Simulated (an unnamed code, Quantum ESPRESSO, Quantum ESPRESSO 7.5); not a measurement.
## Charging Ag(111), 5 layers

How does the Fermi level of Ag(111), 5 layers move as charge is added against a counter-electrode?

Method: plane-wave DFT, PBE, GBRV ultrasoft pseudopotentials (geometry by the unnamed code with PAW datasets; geometry under PBE), in Quantum ESPRESSO 7.5.

**Measured values to reproduce.**

For Ag (clean (111) face), “Anisotropic work function of elemental crystals” (2019, arxiv:1902.07811) quotes earlier work: work function (clean (111) face) 4.53 eV.

### 1. Starting point

The cell holds 5 atoms: 5 Ag. Its edges and angles: a = 2.892 Å, b = 2.892 Å, c = 24.445 Å, α = 90.0°, β = 90.0°, γ = 60.0°. It derives from Ag. Vacuum lies along c.

### 2. Geometry from the unnamed code

A relaxation in the unnamed code fixes the structure of this slab for the runs on it.

Input file input.yaml:

```yaml
crystal:
  lattice:
    - [2.8920667351, 0.0, 0.0]
    - [1.4460333675, 2.504603262, 0.0]
    - [0.0, 0.0, 24.4454504039]
  atoms:
    - { symbol: Ag, position: [0.6666666667, 0.6666666667, 0.3068055559] }
    - { symbol: Ag, position: [0.0, 0.0, 0.4034027779] }
    - { symbol: Ag, position: [0.3333333333, 0.3333333333, 0.5] }
    - { symbol: Ag, position: [0.6666666667, 0.6666666667, 0.5965972221] }
    - { symbol: Ag, position: [0.0, 0.0, 0.6931944441] }
kpoints:
  mp_grid: { grid: [12, 12, 1] }
hamiltonian:
  xc: pbe
scf:
  occupations: { method: fermi_dirac, width: 0.1 }
  convergence: { dr2_threshold: 1.0e-08 }
efield:
  axis: 3
  dipole_correction: true
  ramp_position: 0.97
  ramp_width: 0.04
relax:
  f_tol: 0.01
  constraints: [{ sites: [0, 1, 2] }]
output:
  write_potential: true
  write_density: true
  volumetric_format: npy
```

The run is started by

```sh
dft run input.yaml --threads 4 --pin off --max-ram 8192MiB --backend cpu --events-out ev --progress --plain --runs-dir out
```

Numbers of over 12 decimals in the logs are rounded to 6 here.

The log of the run:

```text
Engine: dft, aarch64-unknown-linux-gnu
Pseudopotentials: kind: paw
Pseudopotential: Ag, paw, valence charge 19, recommended cutoff 420 eV (normal), Ag.paw
Functional definition: PBE
  parameter kappa = 0.804
  parameter beta = 0.066725
  exchange = pbe_x(kappa = kappa, mu = beta*pi^2/3)
  correlation = pbe_c(beta = beta)
Crystal: 5 atoms, lattice volume = 177.070 Å³
Basis set: ecut = 420 eV, 3441 PW (Γ), exchange–correlation on 40×40×360 points (8 copies of the dense FFT grid, shifted against one another)
Bands: 57, of which v1, the nominal top of the filled ones, is band 48 counted from 1 (47 counted from 0)
Symmetry: 6 space group operations
k-points: 19 of 144 (time reversal used)
Non-local potential: Ag, projectors of the file, l = 0: 3, l = 1: 2, l = 2: 2, l = 3: 1
PAW form: soft (Blöchl's): semilocal exchange-correlation on the pseudo side does not see the compensation charge
PAW one-centre angular grid: Ag, 590 points (default); XC on 64 Gauss nodes
Initial density: superposition of atomic densities (neutral atoms: chi_scale 0, normalization atom), corrected by the library's trained network
Initial wavefunctions: pseudopotential atomic-orbital guess
Functional: x = pbe(κ = 0.804, μ = 0.219515), c = pbe(β = 0.066725)
SCF iter   1: F=—  HF=-37952.057844 eV  |F-HF|=—  |Δ(HF+E_count)|=         —  Δρ=1.34e-3  dr2=2.93e-2  ethr=1.77e-3  p=0.000 e·Å  D=2.26e-4 V/Å  ΔV_dip=-0.01 eV  dr2_dipole=1.59e-5  V_vac-E_F(+/−)=4.43/4.44 eV  ⟨swp⟩=7.2  Hψ=4332  notcnv=0  defer=20
efield: sawtooth ramp at fractional position 0.9700 (set: `efield.ramp_position`, or a place that a band, a saddle search or an elastic batch's reference lends), width 0.0400; the density the first Hamiltonian is built on has a dipole p = 0.000 e·Å; the dipole correction subtracts the counter field D = 2.26e-4 V/Å, which shifts the + side's vacuum level by -0.01 eV against the − side's; the planar-averaged density in the ramp window peaks in size at 2.3e-5 e/Å³
preconditioner: auto → LDOS  [metal: Δε(μ)=0.091 eV  Ē_g=9.491 eV  σ=0.100 eV  W_gap=0.22  n_scr=18 (ndim 8)  ℏωp=20.7 eV  f_vac=0.484  D(μ)=1.75/eV (n_scr^D=10)  β→1.0]
SCF iter   2: F=—  HF=-37952.061557 eV  |F-HF|=—  |Δ(HF+E_count)|=   3.71e-3  Δρ=9.56e-4  dr2=1.86e-3  ethr=3.09e-5  p=-0.000 e·Å  D=-9.67e-6 V/Å  ΔV_dip=0.00 eV  dr2_dipole=1.79e-7  V_vac-E_F(+/−)=4.48/4.48 eV  ⟨swp⟩=2.5  Hψ=2198  notcnv=0  defer=28
SCF iter   3: F=—  HF=-37952.061395 eV  |F-HF|=—  |Δ(HF+E_count)|=   1.61e-4  Δρ=7.86e-4  dr2=1.17e-3  ethr=1.96e-6  p=0.000 e·Å  D=8.14e-6 V/Å  ΔV_dip=-0.00 eV  dr2_dipole=2.41e-8  V_vac-E_F(+/−)=4.48/4.48 eV  ⟨swp⟩=2.1  Hψ=2005  notcnv=0  defer=28
SCF iter   4: F=—  HF=-37952.061150 eV  |F-HF|=—  |Δ(HF+E_count)|=   2.45e-4  Δρ=1.96e-4  dr2=1.15e-4  ethr=1.23e-6  p=0.000 e·Å  D=6.97e-6 V/Å  ΔV_dip=-0.00 eV  dr2_dipole=2.48e-8  V_vac-E_F(+/−)=4.48/4.48 eV  ⟨swp⟩=2.1  Hψ=1547  notcnv=0  defer=28
SCF iter   5: F=—  HF=-37952.061130 eV  |F-HF|=—  |Δ(HF+E_count)|=   1.98e-5  Δρ=6.64e-5  dr2=8.12e-6  ethr=1.21e-7  p=0.000 e·Å  D=8.75e-7 V/Å  ΔV_dip=-0.00 eV  dr2_dipole=1.31e-11  V_vac-E_F(+/−)=4.48/4.48 eV  ⟨swp⟩=2.0  Hψ=1543  notcnv=0  defer=28
SCF iter   6: F=—  HF=-37952.061110 eV  |F-HF|=—  |Δ(HF+E_count)|=   2.09e-5  Δρ=1.06e-5  dr2=2.57e-7  ethr=8.55e-9  p=0.000 e·Å  D=8.12e-7 V/Å  ΔV_dip=-0.00 eV  dr2_dipole=9.10e-13  V_vac-E_F(+/−)=4.48/4.48 eV  ⟨swp⟩=2.1  Hψ=1812  notcnv=0  defer=28
SCF iter   7: F=—  HF=-37952.061110 eV  |F-HF|=—  |Δ(HF+E_count)|=   6.83e-9  Δρ=2.94e-6  dr2=4.75e-8  ethr=2.70e-10  p=0.000 e·Å  D=9.08e-7 V/Å  ΔV_dip=-0.00 eV  dr2_dipole=8.58e-12  V_vac-E_F(+/−)=4.48/4.48 eV  ⟨swp⟩=2.4  Hψ=1879  notcnv=0  defer=28
SCF iter   8: F=-37952.061110 eV  HF=-37952.061110 eV  |F-HF|=1.49e-9  |Δ(HF+E_count)|=   9.42e-9  Δρ=1.49e-6  dr2=3.40e-9  ethr=1.05e-11  p=0.000 e·Å  D=9.13e-7 V/Å  ΔV_dip=-0.00 eV  dr2_dipole=5.13e-13  V_vac-E_F(+/−)=4.48/4.48 eV  ⟨swp⟩=8.9  Hψ=6542  notcnv=0
SCF 1 converged in 8 iterations: F = -37952.061110 eV  dr2 = 3.40e-9
  greatest PAW one-centre occupation: 1.000 electrons in one spin orbital (limit 2), on the Ag atom at site 2 (counted from 0), in its partial waves of l = 0
relax step   1: F+E_penalty+E_count = -37952.06110960 eV  Δ(F+E_penalty+E_count) = +0.000e0 eV  max|allowed force component| = 1.719e-1 eV/Å  Δτ_max = 0.0000 Å  (8 SCF iters, accepted)
Initial density: handed on by an earlier stage of this run
Initial wavefunctions: those handed on with the density
iter 1 solved again at ethr=2.60e-5 eV; its pass at ethr=3.10e-3 eV (dr2=2.47e-2 eV) is discarded
SCF iter   1: F=—  HF=-37952.073831 eV  |F-HF|=—  |Δ(HF+E_count)|=         —  Δρ=3.40e-3  dr2=1.92e-2  ethr=2.60e-5  p=0.000 e·Å  D=1.50e-6 V/Å  ΔV_dip=-0.00 eV  dr2_dipole=1.06e-4  V_vac-E_F(+/−)=4.49/4.49 eV  ⟨swp⟩=2.0  Hψ=4217  notcnv=0  defer=47
efield: sawtooth ramp at fractional position 0.9700 (set: `efield.ramp_position`, or a place that a band, a saddle search or an elastic batch's reference lends), width 0.0400; the density the first Hamiltonian is built on has a dipole p = 0.000 e·Å; the dipole correction subtracts the counter field D = 1.50e-6 V/Å, which shifts the + side's vacuum level by -0.00 eV against the − side's; the planar-averaged density in the ramp window peaks in size at 1.4e-6 e/Å³
preconditioner: auto → LDOS  [metal: Δε(μ)=0.148 eV  Ē_g=9.379 eV  σ=0.100 eV  W_gap=0.35  n_scr=18 (ndim 8)  ℏωp=20.7 eV  f_vac=0.479  D(μ)=1.83/eV (n_scr^D=10)  β→1.0]
SCF iter   2: F=—  HF=-37952.073013 eV  |F-HF|=—  |Δ(HF+E_count)|=   8.18e-4  Δρ=2.76e-3  dr2=2.80e-2  ethr=2.02e-5  p=0.001 e·Å  D=1.03e-3 V/Å  ΔV_dip=-0.03 eV  dr2_dipole=4.94e-3  V_vac-E_F(+/−)=4.46/4.48 eV  ⟨swp⟩=2.0  Hψ=1916  notcnv=0  defer=47
SCF iter   3: F=—  HF=-37952.067761 eV  |F-HF|=—  |Δ(HF+E_count)|=   5.25e-3  Δρ=4.82e-4  dr2=1.69e-3  ethr=2.02e-5  p=-0.001 e·Å  D=-1.04e-3 V/Å  ΔV_dip=0.03 eV  dr2_dipole=6.39e-4  V_vac-E_F(+/−)=4.51/4.48 eV  ⟨swp⟩=2.1  Hψ=1689  notcnv=0  defer=47
SCF iter   4: F=—  HF=-37952.067887 eV  |F-HF|=—  |Δ(HF+E_count)|=   1.26e-4  Δρ=6.38e-4  dr2=7.44e-4  ethr=1.78e-6  p=-0.001 e·Å  D=-1.47e-3 V/Å  ΔV_dip=0.04 eV  dr2_dipole=8.53e-6  V_vac-E_F(+/−)=4.52/4.48 eV  ⟨swp⟩=2.0  Hψ=1930  notcnv=0  defer=47
SCF iter   5: F=—  HF=-37952.067687 eV  |F-HF|=—  |Δ(HF+E_count)|=   2.00e-4  Δρ=8.14e-5  dr2=1.38e-5  ethr=7.84e-7  p=-0.002 e·Å  D=-1.92e-3 V/Å  ΔV_dip=0.05 eV  dr2_dipole=3.47e-6  V_vac-E_F(+/−)=4.53/4.48 eV  ⟨swp⟩=2.0  Hψ=1911  notcnv=0  defer=47
SCF iter   6: F=—  HF=-37952.067702 eV  |F-HF|=—  |Δ(HF+E_count)|=   1.53e-5  Δρ=1.87e-5  dr2=6.36e-7  ethr=1.45e-8  p=-0.002 e·Å  D=-1.97e-3 V/Å  ΔV_dip=0.05 eV  dr2_dipole=1.56e-7  V_vac-E_F(+/−)=4.53/4.48 eV  ⟨swp⟩=2.4  Hψ=1906  notcnv=0  defer=47
SCF iter   7: F=—  HF=-37952.067707 eV  |F-HF|=—  |Δ(HF+E_count)|=   4.79e-6  Δρ=4.97e-6  dr2=4.17e-8  ethr=6.70e-10  p=-0.002 e·Å  D=-1.99e-3 V/Å  ΔV_dip=0.05 eV  dr2_dipole=7.51e-9  V_vac-E_F(+/−)=4.53/4.48 eV  ⟨swp⟩=2.2  Hψ=1613  notcnv=0  defer=48
SCF iter   8: F=-37952.067707 eV  HF=-37952.067707 eV  |F-HF|=5.20e-9  |Δ(HF+E_count)|=   6.08e-8  Δρ=1.52e-6  dr2=5.39e-9  ethr=1.05e-11  p=-0.002 e·Å  D=-2.00e-3 V/Å  ΔV_dip=0.05 eV  dr2_dipole=5.27e-11  V_vac-E_F(+/−)=4.53/4.48 eV  ⟨swp⟩=8.9  Hψ=6601  notcnv=0
SCF 2 converged in 8 iterations: F = -37952.067707 eV  dr2 = 5.39e-9
relax step   2: F+E_penalty+E_count = -37952.06770687 eV  Δ(F+E_penalty+E_count) = -6.597e-3 eV  max|allowed force component| = 5.078e-2 eV/Å  Δτ_max = 0.1570 Å  (8 SCF iters, accepted)
SCF iter   1: F=—  HF=-37952.069893 eV  |F-HF|=—  |Δ(HF+E_count)|=         —  Δρ=1.14e-3  dr2=2.35e-3  ethr=2.14e-5  p=-0.002 e·Å  D=-2.00e-3 V/Å  ΔV_dip=0.05 eV  dr2_dipole=1.05e-4  V_vac-E_F(+/−)=4.53/4.48 eV  ⟨swp⟩=4.2  Hψ=2499  notcnv=0  defer=50
efield: sawtooth ramp at fractional position 0.9700 (set: `efield.ramp_position`, or a place that a band, a saddle search or an elastic batch's reference lends), width 0.0400; the density the first Hamiltonian is built on has a dipole p = -0.002 e·Å; the dipole correction subtracts the counter field D = -2.00e-3 V/Å, which shifts the + side's vacuum level by +0.05 eV against the − side's; the planar-averaged density in the ramp window peaks in size at 1.0e-6 e/Å³
preconditioner: auto → LDOS  [metal: Δε(μ)=0.120 eV  Ē_g=9.405 eV  σ=0.100 eV  W_gap=0.29  n_scr=18 (ndim 8)  ℏωp=20.7 eV  f_vac=0.480  D(μ)=1.82/eV (n_scr^D=10)  β→1.0]
SCF iter   2: F=—  HF=-37952.069799 eV  |F-HF|=—  |Δ(HF+E_count)|=   9.32e-5  Δρ=1.03e-3  dr2=3.26e-3  ethr=2.48e-6  p=-0.002 e·Å  D=-2.50e-3 V/Å  ΔV_dip=0.06 eV  dr2_dipole=2.03e-4  V_vac-E_F(+/−)=4.54/4.48 eV  ⟨swp⟩=2.5  Hψ=2221  notcnv=0  defer=50
SCF iter   3: F=—  HF=-37952.069137 eV  |F-HF|=—  |Δ(HF+E_count)|=   6.63e-4  Δρ=1.94e-4  dr2=1.25e-4  ethr=2.48e-6  p=-0.002 e·Å  D=-1.71e-3 V/Å  ΔV_dip=0.04 eV  dr2_dipole=1.36e-5  V_vac-E_F(+/−)=4.52/4.48 eV  ⟨swp⟩=2.0  Hψ=1700  notcnv=0  defer=50
SCF iter   4: F=—  HF=-37952.069146 eV  |F-HF|=—  |Δ(HF+E_count)|=   9.82e-6  Δρ=2.07e-4  dr2=6.68e-5  ethr=1.32e-7  p=-0.002 e·Å  D=-1.63e-3 V/Å  ΔV_dip=0.04 eV  dr2_dipole=1.30e-6  V_vac-E_F(+/−)=4.52/4.48 eV  ⟨swp⟩=2.4  Hψ=1884  notcnv=0  defer=50
SCF iter   5: F=—  HF=-37952.069109 eV  |F-HF|=—  |Δ(HF+E_count)|=   3.72e-5  Δρ=1.76e-5  dr2=1.79e-6  ethr=7.03e-8  p=-0.001 e·Å  D=-1.52e-3 V/Å  ΔV_dip=0.04 eV  dr2_dipole=9.35e-7  V_vac-E_F(+/−)=4.52/4.48 eV  ⟨swp⟩=2.0  Hψ=1859  notcnv=0  defer=50
SCF iter   6: F=—  HF=-37952.069132 eV  |F-HF|=—  |Δ(HF+E_count)|=   2.26e-5  Δρ=6.64e-6  dr2=1.38e-7  ethr=1.88e-9  p=-0.001 e·Å  D=-1.49e-3 V/Å  ΔV_dip=0.04 eV  dr2_dipole=8.38e-8  V_vac-E_F(+/−)=4.52/4.48 eV  ⟨swp⟩=2.0  Hψ=1531  notcnv=0  defer=50
SCF iter   7: F=—  HF=-37952.069132 eV  |F-HF|=—  |Δ(HF+E_count)|=   7.85e-8  Δρ=2.24e-6  dr2=1.54e-8  ethr=1.45e-10  p=-0.001 e·Å  D=-1.47e-3 V/Å  ΔV_dip=0.04 eV  dr2_dipole=2.32e-10  V_vac-E_F(+/−)=4.52/4.48 eV  ⟨swp⟩=2.0  Hψ=1553  notcnv=0  defer=50
SCF iter   8: F=-37952.069132 eV  HF=-37952.069132 eV  |F-HF|=7.71e-10  |Δ(HF+E_count)|=   1.57e-9  Δρ=6.25e-7  dr2=6.36e-10  ethr=1.05e-11  p=-0.001 e·Å  D=-1.47e-3 V/Å  ΔV_dip=0.04 eV  dr2_dipole=4.15e-12  V_vac-E_F(+/−)=4.52/4.48 eV  ⟨swp⟩=8.2  Hψ=6336  notcnv=0
SCF 3 converged in 8 iterations: F = -37952.069132 eV  dr2 = 6.36e-10
relax step   3: F+E_penalty+E_count = -37952.06913192 eV  Δ(F+E_penalty+E_count) = -1.425e-3 eV  max|allowed force component| = 7.291e-3 eV/Å  Δτ_max = 0.0489 Å  (8 SCF iters, accepted)
NSCF: frozen V_eff on 19 k-points
the band table was solved once a step of the walk had ended and its energy, with any forces and stress, was formed, with the checks that follow a solve (5368 applications of the Hamiltonian). They found nothing against the state; the energy, forces and stress were not computed again (output.eigenvalues in the input reference)
WARN: The output density's exchange-correlation potential varies sharply where the density is thin. Do not read a vacuum level from v_tot or v_xc, or from such a field of the output density. On a cell that repeats whose density bears no net charge and no dipole along the vacuum's axis use v_es (v_loc + v_h of the components); under efield.dipole_correction with no amplitude use v_es + v_field, which holds any externa [...]
SCF converged after 8 iterations
Free energy (F): -37952.069132 eV
Harris-Foulkes:  -37952.069132 eV  (|F-HF|=7.71e-10)
Internal energy: -37952.009152 eV  (E = F + TS)
E sigma→0 (E₀):  -37952.039142 eV
Entropy (-TS):   -0.059980 eV (-11.996 meV/atom)
Fermi energy:    6.043343 eV
Dipole field:    D = -0.001476 V/Å  (p = -0.001444 e·Å, saw-weighted, corrected)
Work function:   Φ+ = 4.5162 eV   Φ− = 4.4801 eV
Levels:          The Fermi level and band energies are counted from a zero that moves with the ramp; work functions are not
--- Per-component energies (eV) ---
  E_band       = -2231.447305
  E_kinetic    = 2636.538246
  E_local      = -134950.400849  (includes V_loc(G=0)·N_el)
  E_nonlocal   = 400.644087
  E_hartree    = 66456.939188
  E_xc         = -923.271716
  E_vxc        = -1172.924349  (∫ρ·V_xc dr)
  E_paw        = -19510.949850  (= ΣΔE_a)
  E_vpaw       = -2059.225484  (= ΣTr[D̂ρ^β])
  E_aug_tail   = 0.001632  (compensation charges beyond the density's cutoff)
  E_efield     = 0.000001  (sawtooth field / dipole correction)
  E_vefield    = 0.038450  (∫n·V_field dr)
  E_ewald      = 47938.490109
  E_smearing   = -0.059980  (= −TS)
  E_closure    = -0.000000  (closes the sum)
  Σ components = -37952.069132   (vs F -37952.069132, Δ=0.00e0)
--- Forces (eV/Å), atoms counted from 1 ---
  atom   1  Ag     0.00000000    -0.00000000    -0.17329656
  atom   2  Ag    -0.00000000     0.00000000     0.05145531
  atom   3  Ag    -0.00000000    -0.00000000     0.11747492
  atom   4  Ag     0.00000000    -0.00000000     0.00729126
  atom   5  Ag     0.00000000     0.00000000    -0.00293221
  max |Σ_I F_I| component: 7.28e-6 eV/Å
--- Band table (eV; the first three rows and the last of 19) ---
  k-point 0: bands = [... 44 lower, 2.8901, 2.8901, 3.0674, 3.0674, 3.2828, 5.3245, 6.1974, 9.9664, ... 5 higher]
  k-point 1: bands = [... 44 lower, 2.7463, 2.8864, 2.8910, 3.0740, 3.7907, 5.6153, 6.6070, 10.1013, ... 5 higher]
  k-point 2: bands = [... 44 lower, 2.6434, 2.8907, 3.0900, 3.1884, 4.4844, 6.3147, 7.6065, 10.5034, ... 5 higher]
  k-point 18: bands = [... 44 lower, 3.0099, 9.4232, 9.4418, 9.5567, 10.0018, 10.1883, 10.2100, 11.0740, ... 5 higher]
--- Relaxed structure (3 steps of the walk, 3 accepted, 0 SCFs on fresh bases) ---
  F+E_penalty+E_count = -37952.06913192 eV   max|allowed force component| = 7.291e-3 eV/Å
  atoms:
    - { symbol: Ag, position: [0.666667, 0.666667, 0.3068055559] }
    - { symbol: Ag, position: [0.0, 0.0, 0.4034027779] }
    - { symbol: Ag, position: [0.333333, 0.333333, 0.5] }
    - { symbol: Ag, position: [0.666667, 0.666667, 0.598253] }
    - { symbol: Ag, position: [-5.8475972873932e-19, -2.1403691582867764e-19, 0.697617] }
```

Elapsed: 14 s, on 4 threads of Arm Neoverse V1, shared host; peak memory 0.56 GiB; 56 s of CPU time.

Relaxation path:

| step | energy less that of the first step (eV) | largest force component (eV/Å) |
| --- | --- | --- |
| 1 | 0.0000 | 0.1719 |
| 2 | -0.0066 | 0.0508 |
| 3 | -0.0080 | 0.0073 |

The atoms that moved most (Å):

| atom | dx | dy | dz | length |
| --- | --- | --- | --- | --- |
| Ag5 | 0.000 | 0.000 | 0.108 | 0.108 |
| Ag4 | 0.000 | 0.000 | 0.040 | 0.040 |

The relaxed structure:

```cif
data_structure
_symmetry_space_group_name_H-M 'P 1'
_symmetry_Int_Tables_number 1
_cell_length_a 2.8921
_cell_length_b 2.8921
_cell_length_c 24.4455
_cell_angle_alpha 90.000
_cell_angle_beta 90.000
_cell_angle_gamma 60.000
_cell_volume 177.07
loop_
_atom_site_label
_atom_site_type_symbol
_atom_site_fract_x
_atom_site_fract_y
_atom_site_fract_z
_atom_site_occupancy
Ag1 Ag 0.66667 0.66667 0.30681 1
Ag2 Ag 0.00000 0.00000 0.40340 1
Ag3 Ag 0.33333 0.33333 0.50000 1
Ag4 Ag 0.66667 0.66667 0.59825 1
Ag5 Ag 0.00000 0.00000 0.69762 1
```

The relaxation lowers the energy by 2 meV an atom. Held were the atoms numbered 1, 2 and 3; the forces quoted are those on the free ones.

This step gave:

```
free energy                     : -37952.0691 eV
energy at zero smearing         : -37952.0391 eV
smearing term TS                : 0.05998 eV
Fermi energy                    : 6.043 eV
symmetry operations             : 6
work function of the upper face : 4.516 eV
work function of the lower face : 4.480 eV
dipole along the normal         : -0.001444 e·Å
```

[end of part 1 of 5]

[Logs are printed without paths, hosts, clocks, repeated set-up lines and the standing remarks that a program may print on its own settings, such as how far it seeks lower states.]

[Hosts, paths, dates, database ids (printed as entryN), source tags and the programs' standing remarks are cut or masked in the printed files.]

[Maps of the electrostatic potential energy from the unnamed code leave out the sawtooth potential of an applied field or a dipole correction, so their vacuum need not be flat; planar profiles and work functions include it.]
